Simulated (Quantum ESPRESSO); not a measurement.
# Monolayer T-CdBr2, strain +3 %: surface electronic structure, part 3 of 4

Aim: the bands that angle-resolved photoemission would see on monolayer T-CdBr2, strain +3 %, and the vacuum level. Spin–orbit coupling is left out of the bands unless a step names it.

Quantum ESPRESSO 7.5; DFT, PBEsol, plane waves, ultrasoft GBRV pseudopotentials, scalar-relativistic.

So far, gap on the k-mesh (eV): step 2 (relaxation) 3.25.

## 5. Bands by layer

The bands are solved at chosen points on the fixed potential, and their plane-wave coefficients give each state's share by layer.

File bands.in:

```
&control
  calculation = 'bands'
  prefix = 'pes'
  outdir = './tmp'
  pseudo_dir = './pp'
  verbosity = 'high'
/
&system
  ibrav = 0
  nat = 3
  ntyp = 2
  ecutwfc = 40.0
  ecutrho = 200.0
  occupations = 'smearing'
  nbnd = 21
  smearing = 'fd'
  degauss = 0.00147
/
&electrons
  conv_thr = 1.8e-08
  mixing_beta = 0.3
  electron_maxstep = 120
  mixing_mode = 'local-TF'
  diago_full_acc = .true.
/
ATOMIC_SPECIES
Br 79.9040 br_pbesol_v1.4.uspp.F.UPF
Cd 112.4140 cd_pbesol_v1.uspp.F.UPF
CELL_PARAMETERS angstrom
 4.068500120 0.000000000 0.000000000
 -2.034250060 3.523422820 0.000000000
 0.000000000 0.000000000 18.111668750
ATOMIC_POSITIONS crystal
Br 0.333333330 0.666666670 0.583001270
Cd 0.666666670 0.333333330 0.500000000
Br 0.000000000 0.000000000 0.416998730
K_POINTS crystal
48
 0.33333333 0.33333333 0.00000000 1
 0.31666667 0.31666667 0.00000000 1
 0.30000000 0.30000000 0.00000000 1
 0.28333333 0.28333333 0.00000000 1
 0.26666667 0.26666667 0.00000000 1
 0.25000000 0.25000000 0.00000000 1
 ! [... 40 more points ...]
 0.36666667 0.26666667 0.00000000 1
 0.35000000 0.30000000 0.00000000 1
```

Launch:

```sh
$ OMP_NUM_THREADS=1 mpirun -n 4 pw.x -nk 4 -in bands.in > bands.out
```

The program printed:

```text
[banner, memory and clock lines left out]
Program PWSCF v.7.5 starts

          URL

     Atomic positions and unit cell read from directory:
     ./tmp/pes.save/

     Message from routine setup:
     using ibrav=0 with symmetry is DISCOURAGED, use correct ibrav instead

     G-vector sticks info

     bravais-lattice index     =            0
     lattice parameter (alat)  =       7.6884  a.u.
     unit-cell volume          =    1752.0809 (a.u.)^3
     number of atoms/cell      =            3
     number of atomic types    =            2
     number of electrons       =        26.00
     number of Kohn-Sham states=           21
     kinetic-energy cutoff     =      40.0000  Ry
     charge density cutoff     =     200.0000  Ry
     Exchange-correlation= SLA  PW   PSX  PSC
                           (   1   4  10   8   0   0   0)

     celldm(1)=   7.688351  celldm(2)=   0.000000  celldm(3)=   0.000000
     celldm(4)=   0.000000  celldm(5)=   0.000000  celldm(6)=   0.000000

     crystal axes: (cart. coord. in units of alat)
               a(1) = (   1.000000   0.000000   0.000000 )
               a(2) = (  -0.500000   0.866025   0.000000 )
               a(3) = (   0.000000   0.000000   4.451682 )

     reciprocal axes: (cart. coord. in units 2 pi/alat)
               b(1) = (  1.000000  0.577351 -0.000000 )
               b(2) = (  0.000000  1.154701  0.000000 )
               b(3) = (  0.000000 -0.000000  0.224634 )

     PseudoPot. # 1 for Br read from file:
     ./pp/br_pbesol_v1.4.uspp.F.UPF
     Pseudo is Ultrasoft + core correction, Zval =  7.0
     Generated by new atomic code, or converted to UPF format
     Using radial grid of  879 points,  6 beta functions with:
                l(1) =   0
                l(2) =   0
                l(3) =   1
                l(4) =   1
                l(5) =   2
                l(6) =   2
     Q(r) pseudized with  8 coefficients,  rinner =    1.200   1.200   1.200
                                                       1.200   1.200

     PseudoPot. # 2 for Cd read from file:
     ./pp/cd_pbesol_v1.uspp.F.UPF
     Pseudo is Ultrasoft + core correction, Zval = 12.0
     Generated by new atomic code, or converted to UPF format
     Using radial grid of  889 points,  6 beta functions with:
                l(1) =   0
                l(2) =   0
                l(3) =   1
                l(4) =   1
                l(5) =   2
                l(6) =   2
     Q(r) pseudized with  6 coefficients,  rinner =    1.000   1.000   1.000
                                                       1.000   1.000

     atomic species   valence    mass     pseudopotential
     Br                7.00    79.90400     Br( 1.00)
     Cd               12.00   112.41400     Cd( 1.00)

     12 Sym. Ops., with inversion, found ( 6 have fractional translation)

                                    s                        frac. trans.

      isym =  1     identity

 cryst.   s( 1) = (     1          0          0      )
                  (     0          1          0      )
                  (     0          0          1      )

 cart.    s( 1) = (  1.0000000  0.0000000  0.0000000 )
                  (  0.0000000  1.0000000  0.0000000 )
                  (  0.0000000  0.0000000  1.0000000 )

      isym =  2     180 deg rotation - cart. axis [1,0,0]

 cryst.   s( 2) = (     1          0          0      )    f =( -0.3333333 )
                  (    -1         -1          0      )       (  0.3333333 )
                  (     0          0         -1      )       (  0.0000000 )

 cart.    s( 2) = (  1.0000000  0.0000000  0.0000000 )    f =( -0.5000000 )
                  (  0.0000000 -1.0000000  0.0000000 )       (  0.2886750 )
                  (  0.0000000  0.0000000 -1.0000000 )       (  0.0000000 )

      isym =  3     120 deg rotation - cryst. axis [0,0,1]

 cryst.   s( 3) = (     0          1          0      )
                  (    -1         -1          0      )
                  (     0          0          1      )

 cart.    s( 3) = ( -0.5000000 -0.8660258  0.0000000 )
                  (  0.8660250 -0.5000000  0.0000000 )
                  (  0.0000000  0.0000000  1.0000000 )

      isym =  4     120 deg rotation - cryst. axis [0,0,-1]

 cryst.   s( 4) = (    -1         -1          0      )
                  (     1          0          0      )
                  (     0          0          1      )

 cart.    s( 4) = ( -0.5000000  0.8660258  0.0000000 )
                  ( -0.8660250 -0.5000000  0.0000000 )
                  (  0.0000000  0.0000000  1.0000000 )

      isym =  5     180 deg rotation - cryst. axis [0,1,0]

 cryst.   s( 5) = (    -1         -1          0      )    f =( -0.3333333 )
                  (     0          1          0      )       (  0.3333333 )
                  (     0          0         -1      )       (  0.0000000 )

 cart.    s( 5) = ( -0.5000000 -0.8660258  0.0000000 )    f =( -0.5000000 )
                  ( -0.8660250  0.5000000  0.0000000 )       (  0.2886750 )
                  (  0.0000000  0.0000000 -1.0000000 )       (  0.0000000 )

      isym =  6     180 deg rotation - cryst. axis [1,1,0]

 cryst.   s( 6) = (     0          1          0      )    f =( -0.3333333 )
                  (     1          0          0      )       (  0.3333333 )
                  (     0          0         -1      )       (  0.0000000 )

 cart.    s( 6) = ( -0.5000000  0.8660258  0.0000000 )    f =( -0.5000000 )
                  (  0.8660250  0.5000000  0.0000000 )       (  0.2886750 )
                  (  0.0000000  0.0000000 -1.0000000 )       (  0.0000000 )

      isym =  7     inversion

 cryst.   s( 7) = (    -1          0          0      )    f =( -0.3333333 )
                  (     0         -1          0      )       (  0.3333333 )
                  (     0          0         -1      )       (  0.0000000 )

 cart.    s( 7) = ( -1.0000000  0.0000000  0.0000000 )    f =( -0.5000000 )
                  (  0.0000000 -1.0000000  0.0000000 )       (  0.2886750 )
                  (  0.0000000  0.0000000 -1.0000000 )       (  0.0000000 )

      isym =  8     inv. 180 deg rotation - cart. axis [1,0,0]

 cryst.   s( 8) = (    -1          0          0      )
                  (     1          1          0      )
                  (     0          0          1      )

 cart.    s( 8) = ( -1.0000000  0.0000000  0.0000000 )
                  (  0.0000000  1.0000000  0.0000000 )
                  (  0.0000000  0.0000000  1.0000000 )

      isym =  9     inv. 120 deg rotation - cryst. axis [0,0,1]

 cryst.   s( 9) = (     0         -1          0      )    f =( -0.3333333 )
                  (     1          1          0      )       (  0.3333333 )
[...]
k(   10) = (   0.1833333   0.3175428   0.0000000), wk =   0.0416667
        k(   11) = (   0.1666667   0.2886753   0.0000000), wk =   0.0416667
        k(   12) = (   0.1500000   0.2598077   0.0000000), wk =   0.0416667
        k(   13) = (   0.1333333   0.2309402   0.0000000), wk =   0.0416667
        k(   14) = (   0.1166667   0.2020727   0.0000000), wk =   0.0416667
        k(   15) = (   0.1000000   0.1732052   0.0000000), wk =   0.0416667
        k(   16) = (   0.0833333   0.1443376   0.0000000), wk =   0.0416667
[...]
cryst. coord.
[...]
k(   41) = (   0.4666667   0.0666667   0.0000000), wk =   0.0416667
        k(   42) = (   0.4500000   0.1000000   0.0000000), wk =   0.0416667
        k(   43) = (   0.4333333   0.1333333   0.0000000), wk =   0.0416667
        k(   44) = (   0.4166667   0.1666667   0.0000000), wk =   0.0416667
        k(   45) = (   0.4000000   0.2000000   0.0000000), wk =   0.0416667
        k(   46) = (   0.3833333   0.2333333   0.0000000), wk =   0.0416667
        k(   47) = (   0.3666667   0.2666667   0.0000000), wk =   0.0416667
        k(   48) = (   0.3500000   0.3000000   0.0000000), wk =   0.0416667

     Dense  grid:    83771 G-vectors     FFT dimensions: (  36,  36, 160)

     Smooth grid:    59957 G-vectors     FFT dimensions: (  36,  36, 144)

     Dynamical RAM for                 wfc:       2.40 MB

     Dynamical RAM for     wfc (w. buffer):       2.40 MB

     Dynamical RAM for           str. fact:       2.56 MB

     Dynamical RAM for           local pot:       0.00 MB

     Dynamical RAM for          nlocal pot:       6.17 MB

     Dynamical RAM for                qrad:       2.27 MB

     Dynamical RAM for          rho,v,vnew:       8.58 MB

     Dynamical RAM for           G-vectors:       5.25 MB

     Dynamical RAM for          h,s,v(r/c):       0.08 MB

     Dynamical RAM for          <psi|beta>:       0.02 MB

     Dynamical RAM for                 psi:       4.80 MB

     Dynamical RAM for                hpsi:       4.80 MB

     Dynamical RAM for                spsi:       4.80 MB

     Dynamical RAM for      wfcinit/wfcrot:       4.81 MB

     Dynamical RAM for           addusdens:      61.03 MB

     The potential is recalculated from file :
     ./tmp/pes.save/charge-density

     negative rho (up, down):  2.142E-02 0.000E+00
     Starting wfcs are   17 randomized atomic wfcs +    4 random wfcs

     Band Structure Calculation
     Davidson diagonalization with overlap

     Computing kpt #:     1  of    12 on this pool

     Computing kpt #:     2  of    12 on this pool

     Computing kpt #:     3  of    12 on this pool

     Computing kpt #:     4  of    12 on this pool

     Computing kpt #:     5  of    12 on this pool

     Computing kpt #:     6  of    12 on this pool

     Computing kpt #:     7  of    12 on this pool

     Computing kpt #:     8  of    12 on this pool

     Computing kpt #:     9  of    12 on this pool

     Computing kpt #:    10  of    12 on this pool

     Computing kpt #:    11  of    12 on this pool

     Computing kpt #:    12  of    12 on this pool

     ethr =  6.92E-11,  avg # of iterations = 89.5

     End of band structure calculation

          k = 0.3333 0.5774 0.0000 (  7494 PWs)   bands (ev):

   -16.8673 -16.8673 -10.3602 -10.3601 -10.2465 -10.2465 -10.2247  -7.1969
    -5.9135  -5.9135  -5.5059  -4.0663  -4.0663   0.7234   3.9516   3.9516
     5.0686   5.3984   5.8229   5.8229   6.2899

          k = 0.3167 0.5485 0.0000 (  7504 PWs)   bands (ev):

   -16.8737 -16.8629 -10.3764 -10.3486 -10.2493 -10.2462 -10.2200  -7.1967
    -5.9260  -5.9116  -5.4721  -4.1043  -4.0281   0.7164   3.9345   3.9403
     5.0524   5.3782   5.8028   5.8157   6.2930

          k = 0.3000 0.5196 0.0000 (  7496 PWs)   bands (ev):

   -16.8844 -16.8590 -10.3948 -10.3425 -10.2508 -10.2493 -10.2111  -7.1942
    -5.9631  -5.8867  -5.3896  -4.1426  -3.9902   0.6995   3.8853   3.9115
     5.0021   5.3228   5.7720   5.7821   6.2440

          k = 0.2833 0.4907 0.0000 (  7482 PWs)   bands (ev):

   -16.8996 -16.8558 -10.4135 -10.3409 -10.2569 -10.2484 -10.2033  -7.1869
    -5.9960  -5.8427  -5.2843  -4.1786  -3.9561   0.6785   3.8067   3.8722
     4.9274   5.2326   5.7193   5.7421   6.1028

          k = 0.2667 0.4619 0.0000 (  7470 PWs)   bands (ev):

   -16.9194 -16.8533 -10.4311 -10.3424 -10.2638 -10.2489 -10.1984  -7.1724
    -6.0099  -5.7839  -5.1694  -4.2091  -3.9288   0.6577   3.7189   3.8082
     4.8416   5.1134   5.6249   5.6915   5.9066

          k = 0.2500 0.4330 0.0000 (  7474 PWs)   bands (ev):

   -16.9438 -16.8515 -10.4471 -10.3457 -10.2713 -10.2525 -10.1968  -7.1491
    -5.9981  -5.7147  -5.0514  -4.2309  -3.9104   0.6394   3.6298   3.7154
     4.7503   4.9765   5.4914   5.5963   5.7040

          k = 0.2333 0.4041 0.0000 (  7480 PWs)   bands (ev):

   -16.9724 -16.8506 -10.4611 -10.3506 -10.2792 -10.2594 -10.1987  -7.1165
    -5.9578  -5.6392  -4.9339  -4.2411  -3.9022   0.6246   3.5423   3.5956
     4.6466   4.8270   5.3507   5.4700   5.5157

          k = 0.2167 0.3753 0.0000 (  7496 PWs)   bands (ev):

   -17.0048 -16.8505 -10.4732 -10.3578 -10.2876 -10.2684 -10.2038  -7.0748
    -5.8884  -5.5605  -4.8197  -4.2373  -3.9048   0.6121   3.4548   3.4567
     4.5171   4.6641   5.2458   5.3447   5.3536

          k = 0.2000 0.3464 0.0000 (  7468 PWs)   bands (ev):

[...]
4.3580   4.4901   5.1751   5.2184   5.2568

          k = 0.1833 0.3175 0.0000 (  7474 PWs)   bands (ev):

[...]
4.1837   4.3121   5.0474   5.1692   5.2273

          k = 0.1667 0.2887 0.0000 (  7466 PWs)   bands (ev):

[...]
4.0128   4.1381   4.9327   5.0788   5.2879

          k = 0.1500 0.2598 0.0000 (  7474 PWs)   bands (ev):

[...]
3.8579   3.9751   4.8348   4.9805   5.3741

          k = 0.1333 0.2309 0.0000 (  7482 PWs)   bands (ev):

[...]
3.7233   3.8289   4.7461   4.8756   5.4469

          k = 0.1167 0.2021 0.0000 (  7473 PWs)   bands (ev):

[...]
3.6077   3.7059   4.6550   4.7685   5.4362

          k = 0.1000 0.1732 0.0000 (  7481 PWs)   bands (ev):

[...]
3.5084   3.6162   4.5535   4.6636   5.3645

          k = 0.0833 0.1443 0.0000 (  7495 PWs)   bands (ev):

[...]
3.4240   3.5774   4.4442   4.5641   5.2972

[...]
k = 0.4667 0.3464 0.0000 (  7480 PWs)   bands (ev):

[...]
4.6554   4.8158   5.7407   5.7940   6.1161

          k = 0.4500 0.3753 0.0000 (  7478 PWs)   bands (ev):

[...]
4.6989   4.7086   5.7484   5.8089   6.2225

          k = 0.4333 0.4041 0.0000 (  7494 PWs)   bands (ev):

[...]
4.7291   4.7573   5.7515   5.8191   6.2621

          k = 0.4167 0.4330 0.0000 (  7474 PWs)   bands (ev):

[...]
4.8269   4.8397   5.7476   5.8212   6.3011

          k = 0.4000 0.4619 0.0000 (  7486 PWs)   bands (ev):

   -16.8863 -16.8714 -10.4369 -10.3661 -10.2631 -10.2112 -10.1854  -7.2121
    -6.1761  -5.6764  -5.1989  -4.1237  -3.9580   0.5404   3.3538   4.1693
     4.9012   4.9840   5.7417   5.8139   6.3508

          k = 0.3833 0.4907 0.0000 (  7482 PWs)   bands (ev):

   -16.8816 -16.8672 -10.4165 -10.3532 -10.2628 -10.2218 -10.1992  -7.2049
    -6.0975  -5.7682  -5.2931  -4.1348  -3.9757   0.6242   3.5834   4.0768
     4.9700   5.1401   5.7471   5.8013   6.3887

          k = 0.3667 0.5196 0.0000 (  7492 PWs)   bands (ev):

   -16.8768 -16.8647 -10.3959 -10.3466 -10.2599 -10.2319 -10.2113  -7.1998
    -6.0177  -5.8409  -5.3910  -4.1252  -4.0004   0.6823   3.7725   4.0132
     5.0228   5.2806   5.7748   5.7946   6.3723

          k = 0.3500 0.5485 0.0000 (  7496 PWs)   bands (ev):

   -16.8719 -16.8644 -10.3765 -10.3491 -10.2534 -10.2405 -10.2205  -7.1974
    -5.9488  -5.8900  -5.4721  -4.1004  -4.0311   0.7141   3.8986   3.9742
     5.0560   5.3713   5.8057   5.8122   6.3146

     XML data file, pseudopotentials, collected wavefunctions

                                        0.00s GPU  (    1166 calls)
```

The job ended after 82 s (4 MPI ranks of Arm Neoverse V1, shared host; 5.5 min of CPU time).

A(k,E), total over k along the path and E. Zero: valence-band maximum.

Ten even steps from '0' (0.05 eV⁻¹) to '9' (3.93 eV⁻¹), each cell a mean:
```
222222221000000012221100012222
000000002210001221112222221000
000000000022222100000000000000
000000000000000000000000000000
000000000000000000000000000000
000000000000000000000000000000
000000000000000000000000000000
000000000000000000000000000000
111111111223332222222222211111
555555677889998765555555555555
222334545787678886432221112221
112332356311111244566555543211
544445531000000012321222234445
665432100000000000123211123456
111111112222222221111233322111
222233221111111112233222222222
111110000000000000001111111111
000000000000000000000000000000
000000000000000000000000000000
000000000000000000000000000000
111111111000000001111111111111
999988876655555667788999999999
```
Columns: k along the path (Å⁻¹) from 0 to 2.44; rows upwards: E (eV) from -6.43 to 4.51.

A(k,E), top over k along the path and E. Zero: valence-band maximum.

Ten even steps from '_' (0.01 eV⁻¹) to '@' (1.32 eV⁻¹), each cell a mean:
```
..................________________........________..........
________________......______......______............________
____________________..........______________________________
____________________________________________________________
____________________________________________________________
____________________________________________________________
____________________________________________________________
____________________________________________________________
..................::::--==----::::::::::::::::::............
++++======++****##%%%%@@@@@@%%##**++++++++++++++++++++++++++
..::::::--======++##%%##**####%%##**==--::::..........::....
....::----::--==++--..........::======++++++++======--::....
====------====::..______________..::--::....::::::----======
++++====--::..______________________..::::::........::--==++
........____..............................::::::::::::......
......::::::........____________......::::::................
......______________________________________................
____________________________________________________________
____________________________________________________________
____________________________________________________________
____________________________________________________________
____________________________________________________________
```
Columns: k along the path (Å⁻¹) from 0 to 2.44; rows upwards: E (eV) from -6.43 to 4.51.

(Part 3 of 4 ends here.)

[Logs are printed without paths, hosts, clocks, repeated set-up lines and the standing remarks that a program may print on its own settings, such as how far it seeks lower states.]

[Hosts, paths, dates, database ids (printed as entryN), source tags and the programs' standing remarks are cut or masked in the printed files.]

[Maps of the electrostatic potential energy from the unnamed code leave out the sawtooth potential of an applied field or a dipole correction, so their vacuum need not be flat; work functions include it.]
